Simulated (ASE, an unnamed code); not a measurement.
## Structural relaxation of Rb2S3 (Cmc2_1) (80 atoms)

Aim: bring Rb2S3 (Cmc2_1) (80 atoms) to a nearby minimum of the energy and see what moves.

Method: Kohn-Sham DFT, LDA, PAW (set soft_2), plane waves, in the unnamed code.

This is a report of a sequence of runs, with most program output left out.

### Step 1. Set-up

The cell holds 80 atoms: 32 Rb and 48 S. Cell: a = 15.026 Å, b = 10.375 Å, c = 15.538 Å, α = 90.0°, β = 90.0°, γ = 90.0°. It derives from Rb2S3 (Cmc2_1), repeated 2×1×2. Rb2S3, space group Cmc2_1, structure from the Crystallography Open Database, 2 x 1 x 2 conventional cells; every coordinate displaced by a Gaussian of 0.06 Å.

Before any run, some limits are plain. Sampling is at Γ alone, for a cell whose shortest periodic width is 10 Å.

### Step 2. Single point at the start

A single point comes first, to see the forces before anything moves.

Contents of input.yaml:

```yaml
crystal:
  lattice:
    - [15.026, 0.0, 0.0]
    - [0.0, 10.375, 0.0]
    - [0.0, 0.0, 15.538]
  atoms:
    - { symbol: Rb, position: [0.25429, 0.93322, 0.15885] }
    - { symbol: Rb, position: [0.25101, 0.08149, 0.41085] }
    - { symbol: Rb, position: [0.99991, 0.42817, 0.15971] }
    - { symbol: Rb, position: [0.00043, 0.56898, 0.40661] }
    - { symbol: Rb, position: [0.25594, 0.40506, 0.02055] }
    - { symbol: Rb, position: [0.24666, 0.61709, 0.27108] }
    - { symbol: Rb, position: [0.99718, 0.90139, 0.02487] }
    - { symbol: Rb, position: [0.99506, 0.09269, 0.26832] }
[... 68 atom lines left out ...]
    - { symbol: S, position: [0.74727, 0.70605, 0.50851] }
    - { symbol: S, position: [0.75725, 0.29718, 0.74788] }
    - { symbol: S, position: [0.49516, 0.21321, 0.49735] }
    - { symbol: S, position: [0.50507, 0.79353, 0.75301] }
kpoints:
  mp_grid: { grid: [1, 1, 1] }
hamiltonian:
  xc: lda
scf:
  occupations: { method: fermi_dirac, width: 0.025 }
output:
  forces: true
  stress: true
  populations: intrinsic
  dos:
    method: { smearing: { sigma: 0.15 } }
    de: 0.1
    projected: { site_lists: { Rb: [Rb], S: [S] } }
  eigenvalues: true
```

Run with:

```
> dft run input.yaml --threads 4 --pin off --max-ram 8192MiB --backend cpu --events-out ev --progress --plain --runs-dir out
```

Run time: 31 s. Hardware: 4 threads of Arm Neoverse V2, shared host; peak memory 2.5 GiB.

Read from the output:

```yaml
free_energy: -143265.9295 eV
free_energy_per_atom: -1790.8241 eV/atom
scf_cycles: 9
pressure: -1.911 GPa
r_m_s_force_component: 0.523 eV/Å
longest_force: 4.102 eV/Å
fermi_energy: 4.773 eV
spacing_of_highest_filled_and_lowest_empty_level: 0.9972 eV
```

The r.m.s. force component of 0.52 eV/Å and the pressure of -1.9 GPa set the starting point.

Neighbours are counted within 2.62 Å (S-S), 3.88 Å (S-Rb).

Length of the force by element and coordination:

| element | coordination | atoms | mean length of the force (eV/Å) | spread | least | most |
| --- | --- | --- | --- | --- | --- | --- |
| Rb | all | 32 | 0.228 | 0.107 | 0.110 | 0.473 |
| Rb | 7 | 17 | 0.180 | 0.0643 | 0.123 | 0.343 |
| Rb | 8 | 15 | 0.282 | 0.120 | 0.110 | 0.473 |
| S | all | 48 | 0.869 | 0.756 | 0.133 | 4.10 |
| S | 4 | 1 | 0.905 | 0 | 0.905 | 0.905 |
| S | 5 | 15 | 1.14 | 0.903 | 0.329 | 4.10 |
| S | 7 | 32 | 0.74 | 0.650 | 0.133 | 3.99 |

### Step 3. Relaxation

With the cell held, the atoms are moved downhill towards a nearby minimum.

input.yaml, the sections that differ from step 2:

```yaml
output:
  forces: true
relax:
  f_tol: 0.03
  max_steps: 121
# crystal, kpoints, hamiltonian, scf: as in step 2
```

The job ended after 53 s (4 threads; peak memory 2.4 GiB).

The steps of the relaxation:

| step | energy less that of the first step (eV) | largest force component (eV/Å) |
| --- | --- | --- |
| 1 | 0.0000 | 3.7354 |
| 2 | -1.4745 | 1.3903 |
| 3 | -1.9772 | 0.0236 |
| 4 | -1.9772 | 0.0237 |

The atoms that moved most (Å):

| atom | dx | dy | dz | length |
| --- | --- | --- | --- | --- |
| S40 | -0.046 | 0.002 | 0.224 | 0.229 |
| Rb24 | 0.121 | 0.147 | -0.124 | 0.227 |
| S20 | -0.169 | 0.037 | 0.103 | 0.202 |
| Rb63 | -0.037 | -0.176 | 0.044 | 0.185 |
| S32 | 0.117 | -0.109 | 0.076 | 0.177 |
| Rb42 | -0.040 | 0.150 | -0.077 | 0.174 |
| Rb64 | -0.021 | 0.144 | 0.088 | 0.170 |
| Rb22 | -0.002 | 0.104 | -0.133 | 0.170 |

The relaxation changed the energy by -24.7 meV/atom, and atoms moved by 0.12 Å r.m.s., 0.23 Å at most.

### Step 4. Local order after relaxation

Bonds before and after, by the cutoffs listed below:

| pair | bonds before | bonds after | mean before (Å) | mean after (Å) | spread before (Å) | spread after (Å) |
| --- | --- | --- | --- | --- | --- | --- |
| S-S | 32 | 32 | 2.109 | 2.087 | 0.075 | 0.000 |
| S-Rb | 231 | 224 | 3.419 | 3.392 | 0.130 | 0.086 |

Density 2.93 g/cm³, 30.28 Å³ an atom.

g(r), total and by pair (bins of 0.2 Å):

| r (Å) | total | S-S | S-Rb | Rb-Rb |
| --- | --- | --- | --- | --- |
| 2.00 | 2.24 | 6.20 | 0.00 | 0.00 |
| 2.20 | 0.00 | 0.00 | 0.00 | 0.00 |
| 2.40 | 0.00 | 0.00 | 0.00 | 0.00 |
| 2.60 | 0.00 | 0.00 | 0.00 | 0.00 |
| 2.80 | 0.00 | 0.00 | 0.00 | 0.00 |
| 3.00 | 0.00 | 0.00 | 0.00 | 0.00 |
| 3.20 | 0.92 | 0.00 | 1.90 | 0.00 |
| 3.40 | 5.36 | 1.18 | 10.29 | 0.00 |
| 3.60 | 0.43 | 1.11 | 0.05 | 0.00 |
| 3.80 | 0.99 | 0.84 | 0.70 | 2.17 |
| 4.00 | 0.00 | 0.00 | 0.00 | 0.00 |
| 4.20 | 2.17 | 0.82 | 3.34 | 1.69 |
| 4.40 | 1.26 | 1.39 | 0.00 | 4.75 |
| 4.60 | 0.46 | 0.00 | 0.00 | 2.88 |
| 4.80 | 0.00 | 0.00 | 0.00 | 0.00 |
| 5.00 | 0.51 | 1.08 | 0.24 | 0.00 |
| 5.20 | 1.03 | 2.16 | 0.53 | 0.00 |
| 5.40 | 1.41 | 1.58 | 1.41 | 1.04 |
| 5.60 | 0.79 | 1.34 | 0.64 | 0.00 |
| 5.80 | 1.16 | 1.66 | 0.88 | 0.89 |
| 6.00 | 0.64 | 0.77 | 0.76 | 0.00 |
| 6.20 | 1.42 | 2.09 | 0.87 | 1.58 |
| 6.40 | 1.42 | 1.95 | 0.03 | 4.37 |
| 6.60 | 1.43 | 1.24 | 2.05 | 0.00 |
| 6.80 | 0.99 | 0.57 | 0.97 | 1.95 |
| 7.00 | 0.55 | 0.00 | 1.15 | 0.00 |
| 7.20 | 0.71 | 0.38 | 1.10 | 0.28 |
| 7.40 | 1.20 | 1.37 | 0.83 | 1.90 |

Bonds by pair of elements; cutoffs follow the first minimum of g(r), held within bounds set by covalent radii, and pairs that aren't listed don't count as bonded:

| pair A-B | cutoff (Å) | bonds | mean length (Å) | spread (Å) | shortest (Å) | B about A | A about B |
| --- | --- | --- | --- | --- | --- | --- | --- |
| S-S | 2.48 | 32 | 2.09 | 0 | 2.09 | 1.33 | 1.33 |
| S-Rb | 3.68 | 224 | 3.39 | 0.086 | 3.20 | 4.67 | 7 |

How many atoms have how many bonded neighbours:

| element | mean | 4 | 7 |
| --- | --- | --- | --- |
| Rb | 7 | 0 | 32 |
| S | 6 | 16 | 32 |

Bond angles (no mean is given where the spread exceeds 20°):

| angle | count | mean (°) | spread (°) |
| --- | --- | --- | --- |
| S-Rb-S | 672 | - | - |
| Rb-S-Rb | 496 | - | - |
| Rb-S-S | 256 | - | - |
| S-S-S | 16 | 107 | 0.1 |

Bond length by coordination (bonds to H left out):

| element | coordination | atoms | mean bond length (Å) |
| --- | --- | --- | --- |
| S | 4 | 16 | 2.67 |
| S | 7 | 32 | 3.23 |

With the cutoffs above, all Rb atoms have 7 and 67 % of S atoms have 7 bonded neighbours.

### Step 5. Single point at the relaxed geometry

One more single point at the end of the walk gives the fuller output and checks the residual forces.

Contents of input.yaml:

```yaml
crystal:
  lattice:
    - [15.026, 0.0, 0.0]
    - [0.0, 10.375, 0.0]
    - [0.0, 0.0, 15.538]
  atoms:
    - { symbol: Rb, position: [0.2508, 0.92212, 0.15583] }
    - { symbol: Rb, position: [0.25069, 0.08148, 0.40597] }
    - { symbol: Rb, position: [0.00013, 0.42229, 0.15637] }
    - { symbol: Rb, position: [0.00011, 0.58065, 0.40612] }
    [... 70 atom lines left out ...]
    - { symbol: S, position: [0.86274, 0.33878, 0.82707] }
    - { symbol: S, position: [0.63852, 0.66117, 0.57732] }
    - { symbol: S, position: [0.75003, 0.70454, 0.50263] }
    - { symbol: S, position: [0.75148, 0.29605, 0.75186] }
    - { symbol: S, position: [0.5017, 0.20487, 0.50151] }
    - { symbol: S, position: [0.50125, 0.7962, 0.75254] }
kpoints:
  mp_grid: { grid: [1, 1, 1] }
hamiltonian:
  xc: lda
scf:
  occupations: { method: fermi_dirac, width: 0.025 }
output:
  forces: true
  stress: true
  populations: intrinsic
  dos:
    method: { smearing: { sigma: 0.08 } }
    de: 0.1
    projected: { site_lists: { Rb: [Rb], S: [S] } }
  eigenvalues: true
  write_density: true
  write_potential: true
  volumetric_format: npy
```

The job ended after 36 s (4 threads; peak memory 2.5 GiB; 2.3 min of CPU time).

The run gave:

```
free energy                                      : -143267.9067 eV
free energy per atom                             : -1790.8488 eV/atom
SCF cycles                                       : 9
pressure                                         : -1.726 GPa
r.m.s. force component                           : 0.00776 eV/Å
longest force                                    : 0.02591 eV/Å
Fermi energy                                     : 4.81 eV
gap (highest filled to lowest empty level) : 1.168 eV
```

Intrinsic-atomic-orbital charges by element and coordination:

| element | coordination | atoms | mean charge (e) | spread | least | most |
| --- | --- | --- | --- | --- | --- | --- |
| Rb | all | 32 | 0.739 | 0.0112 | 0.727 | 0.750 |
| S | all | 48 | -0.492 | 0.295 | -0.702 | -0.0751 |
| S | 4 | 16 | -0.0756 | 3.0e-4 | -0.0761 | -0.0751 |
| S | 7 | 32 | -0.701 | 7.0e-4 | -0.702 | -0.700 |

Density of states as counts of states in windows of 1 eV (from the Fermi level), total and the larger projections:

| from (eV) | to (eV) | total | S p | Rb s | S s | Rb p |
| --- | --- | --- | --- | --- | --- | --- |
| -14 | -13 | 7.3 | 1.2 | 0.2 | 5.3 | 0.6 |
| -13 | -12 | 24.7 | 4.0 | 0.6 | 18.8 | 1.1 |
| -12 | -11 | 118.7 | 2.4 | 0.7 | 3.9 | 111.6 |
| -11 | -10 | 95.9 | 3.4 | 0.6 | 18.1 | 73.7 |
| -10 | -9 | 9.3 | 0.9 | 0.1 | 7.0 | 1.3 |
| -9 | -6 | 0.0 | 0.0 | 0.0 | 0.0 | 0.0 |
| -6 | -5 | 42.8 | 36.8 | 0.9 | 4.1 | 0.4 |
| -5 | -4 | 53.2 | 47.8 | 1.6 | 1.9 | 1.2 |
| -4 | -3 | 0.0 | 0.0 | 0.0 | 0.0 | 0.0 |
| -3 | -2 | 70.9 | 64.8 | 2.3 | 1.2 | 0.8 |
| -2 | -1 | 26.1 | 24.9 | 0.1 | 0.2 | 0.2 |
| -1 | 0 | 31.1 | 29.0 | 0.6 | 0.1 | 0.1 |
| 0 | 1 | 4.0 | 2.7 | 0.4 | 0.6 | 0.0 |
| 1 | 2 | 29.2 | 19.7 | 2.4 | 3.4 | 0.1 |
| 2 | 3 | 35.1 | 20.2 | 5.9 | 2.5 | 0.1 |
| 3 | 4 | 48.1 | 7.8 | 15.7 | 0.9 | 0.2 |

The curve was stored every 0.10 eV, coarse against its broadening of 0.08 eV, so these counts are rough.

Between -26 and -14 eV lie 32 more states.

The stored curve holds about 512 of the 576 electrons; the rest, give or take the few that broadening carries across the Fermi level, lie in deeper levels below its range.

The levels nearest the highest filled one (over half full), pooled over k-points and spins:

| level less the highest filled one (eV) | occupation |
| --- | --- |
| -0.153 | 2 |
| -0.144 | 2 |
| -0.143 | 2 |
| -0.0386 | 2 |
| -9.0e-4 | 2 |
| 0 | 2 |
| 1.17 | 0 |
| 1.45 | 0 |
| 1.91 | 0 |
| 1.91 | 0 |
| 1.95 | 0 |
| 1.95 | 0 |

Electrostatic potential energy in the bc plane at fractional x = 0.000, with atoms of Rb and S within 0.2 Å of it. With pseudopotentials it is smooth inside the atoms' cores, unlike the true potential.

Ten even steps from '_' (-104 eV) to '@' (8 eV), each cell a mean:
```
@@@@@@@@%%****##%%@@@@@@@@@@@@@@%%%%@@@@@@@@@@@@%%**++##%%
@@@@@@@@@@@@@@@@@@@@@@@@@@@@%%++::..==%%@@@@@@@@@@@@@@@@@@
@@@@@@@@@@@@@@@@@@@@@@@@@@@@%%==____--%%@@@@@@@@@@@@@@@@@@
@@@@@@@@@@@@@@@@@@@@@@@@@@@@@@%%####%%@@@@@@@@@@@@@@@@@@@@
@@##==--++%%@@@@@@@@@@@@@@@@@@@@@@@@@@@@@@@@%%%%%%@@@@@@@@
%%==____..##@@@@@@@@@@@@@@@@@@@@@@@@@@@@@@##******##@@@@@@
@@%%**++##%%@@@@@@@@@@%%%%%%@@@@@@@@@@@@@@%%******%%@@@@@@
@@@@@@@@@@@@@@@@@@@@##::..::##@@@@@@@@@@@@@@@@@@@@@@@@@@@@
@@@@@@@@@@@@@@@@@@@@**..__..**@@@@@@@@@@@@@@@@@@@@@@@@@@@@
@@@@@@@@@@@@@@@@@@@@@@%%##%%@@@@@@@@@@@@@@@@@@@@@@@@@@@@@@
@@@@@@@@@@%%%%%%@@@@@@@@@@@@@@@@@@@@@@@@@@@@@@@@##==--++%%
@@@@@@@@********%%@@@@@@@@@@@@@@@@@@@@@@@@@@@@%%==____..##
@@@@@@@@##****##%%@@@@@@@@@@@@@@%%%%@@@@@@@@@@@@%%**++##%%
@@@@@@@@@@@@@@@@@@@@@@@@@@@@%%++::..==%%@@@@@@@@@@@@@@@@@@
@@@@@@@@@@@@@@@@@@@@@@@@@@@@%%==____--%%@@@@@@@@@@@@@@@@@@
@@@@@@@@@@@@@@@@@@@@@@@@@@@@@@%%####%%@@@@@@@@@@@@@@@@@@@@
@@##==--++%%@@@@@@@@@@@@@@@@@@@@@@@@@@@@@@@@%%##%%@@@@@@@@
%%==____..##@@@@@@@@@@@@@@@@@@@@@@@@@@@@@@##******##@@@@@@
@@%%**++##%%@@@@@@@@@@%%%%%%@@@@@@@@@@@@@@%%******%%@@@@@@
@@@@@@@@@@@@@@@@@@@@##::..::##@@@@@@@@@@@@@@@@@@@@@@@@@@@@
@@@@@@@@@@@@@@@@@@@@**..__..**@@@@@@@@@@@@@@@@@@@@@@@@@@@@
@@@@@@@@@@@@@@@@@@@@@@%%##%%@@@@@@@@@@@@@@@@@@@@@@@@@@@@@@
@@@@@@@@@@%%##%%@@@@@@@@@@@@@@@@@@@@@@@@@@@@@@@@##==--++%%
@@@@@@@@********%%@@@@@@@@@@@@@@@@@@@@@@@@@@@@%%==____..**
```
Columns run along b (10.4 Å; values clipped at the 3rd and 97th percentile), rows up along c (15.5 Å). Atoms in or near the plane, at fractional coordinates: Rb at (0.42, 0.16), Rb at (0.58, 0.41), Rb at (0.90, 0.02), Rb at (0.10, 0.27), S at (0.21, 0.00), S at (0.80, 0.25), Rb at (0.42, 0.66), Rb at (0.58, 0.91), Rb at (0.90, 0.52), Rb at (0.10, 0.77), S at (0.20, 0.50), S at (0.80, 0.75).

Valence density in the bc plane at fractional x = 0.000, with atoms of Rb and S within 0.2 Å of it. It is the smooth field of the valence electrons, not physical close to the nuclei.

Values in e/Å³, 13 rows by 16 columns, each cell a mean:
```
0.1 0.2 0.6 0.7 0.5 0.1 0.0 0.1 0.8 1.2 0.7 0.1 0.1 0.4 0.9 0.5
0.0 0.1 0.1 0.1 0.0 0.0 0.0 0.2 1.2 1.5 1.1 0.1 0.1 0.1 0.1 0.0
0.7 1.5 1.4 0.3 0.0 0.0 0.0 0.0 0.1 0.1 0.1 0.3 0.7 0.6 0.2 0.1
0.5 1.2 1.1 0.2 0.0 0.2 0.7 0.6 0.1 0.0 0.1 0.5 0.8 0.9 0.4 0.1
0.0 0.0 0.1 0.0 0.1 0.8 1.8 1.8 0.5 0.0 0.0 0.0 0.1 0.1 0.1 0.0
0.1 0.1 0.3 0.5 0.3 0.1 0.3 0.2 0.1 0.0 0.0 0.0 0.1 0.7 1.2 0.7
0.2 0.2 0.9 0.8 0.9 0.2 0.0 0.0 0.2 0.3 0.1 0.0 0.2 1.2 1.5 1.2
0.0 0.1 0.2 0.3 0.1 0.0 0.0 0.2 1.5 1.8 1.3 0.2 0.0 0.1 0.1 0.1
0.2 0.6 0.5 0.1 0.0 0.0 0.0 0.1 0.4 0.8 0.4 0.1 0.2 0.2 0.1 0.0
0.9 1.8 1.8 0.4 0.0 0.0 0.1 0.1 0.0 0.0 0.1 0.6 0.9 0.9 0.4 0.1
0.1 0.3 0.3 0.1 0.1 0.6 1.5 1.5 0.4 0.0 0.0 0.2 0.5 0.5 0.2 0.0
0.0 0.1 0.1 0.1 0.1 0.4 1.2 1.1 0.3 0.0 0.0 0.0 0.0 0.1 0.2 0.1
0.2 0.2 0.7 0.7 0.8 0.2 0.0 0.0 0.0 0.0 0.0 0.0 0.2 1.3 1.7 1.4
```
Columns run along b (10.4 Å), rows up along c (15.5 Å). Atoms in or near the plane, at fractional coordinates: Rb at (0.42, 0.16), Rb at (0.58, 0.41), Rb at (0.90, 0.02), Rb at (0.10, 0.27), S at (0.21, 0.00), S at (0.80, 0.25), Rb at (0.42, 0.66), Rb at (0.58, 0.91), Rb at (0.90, 0.52), Rb at (0.10, 0.77), S at (0.20, 0.50), S at (0.80, 0.75).

Mean intrinsic-atomic-orbital charges: Rb +0.74, S -0.49 e. The largest share in the top eV of filled states is S p (97 % of the projected weight), and in the lowest eV of empty states S p (77 % of the projected weight).

Local excerpt of 8 atoms (numbers count through the whole input) about S59, whose charge lies farthest from its element's mean; x, y, z are measured from there.

| atom | x | y | z | distance (Å) | bonds | intrinsic-atomic-orbital charge (e) |
| --- | --- | --- | --- | --- | --- | --- |
| S59 | 0.00 | 0.00 | 0.00 | 0.00 | 4 | -0.08 |
| S12 | -1.68 | -0.44 | 1.16 | 2.09 | 7 | -0.70 |
| S49 | 1.68 | -0.44 | 1.16 | 2.09 | 7 | -0.70 |
| Rb47 | 0.00 | -3.20 | 0.28 | 3.21 | 7 | 0.73 |
| Rb43 | 0.01 | 2.25 | 2.39 | 3.28 | 7 | 0.75 |
| S35 | -2.06 | 1.40 | -2.71 | 3.68 | 7 | -0.70 |
| S74 | 2.09 | 1.39 | -2.72 | 3.70 | 7 | -0.70 |
| Rb68 | 0.01 | -1.04 | -3.62 | 3.76 | 7 | 0.73 |

The column of bonds counts only the pairs S-S within 2.48 Å, S-Rb within 3.68 Å; other neighbours, such as metal atoms beside each other in a compound, aren't counted, and periodic images can show an atom twice.

### Step 6. Outcome

```
energy change in the relaxation                  : -24.71 meV/atom
r.m.s. displacement                              : 0.118 Å
largest displacement                             : 0.229 Å
free energy per atom                             : -1790.8488 eV/atom
density                                          : 2.93 g/cm³
pressure                                         : -1.726 GPa
r.m.s. force component                           : 0.00776 eV/Å
gap (highest filled to lowest empty level) : 1.168 eV
wall time of the 3 DFT runs                      : 2 min
```

Relaxation lowers the energy by 24.7 meV/atom and moves atoms by 0.12 Å r.m.s.; the r.m.s. force component goes from 0.52 to 0.0078 eV/Å, the pressure goes from -1.9 to -1.7 GPa, and the gap from 0.997 to 1.17 eV. By the final cutoffs 7 of 263 bonded pairs parted and 0 joined. The r.m.s. move is of the size of the random displacements put into the start (0.104 Å r.m.s. in three dimensions). From the first step to the last the energy fell by 1.977 eV, and the largest move was 0.23 Å (S40, with 1 other atom within 2 % of it). The S-Rb bonds go from 3.419 Å (spread 0.130) to 3.392 Å (spread 0.086), and their number from 231 to 224. With the cutoffs above, all Rb atoms have 7 and 67 % of S atoms have 7 bonded neighbours. The highest filled and lowest empty levels differ by 1.17 eV at Γ alone; the mesh holds the band edges only if they fold onto it, so the gap at this level can be narrower or closed, while local or semilocal functionals tend to narrow gaps against experiment.

**Limits.** The pressure of -1.7 GPa says that the cell would shrink at this level of theory.

[Logs are printed without paths, hosts, clocks, repeated set-up lines and the standing remarks that a program may print on its own settings, such as how far it seeks lower states.]

[Hosts, paths, dates, database ids (printed as entryN), source tags and the programs' standing remarks are cut or masked in the printed files.]
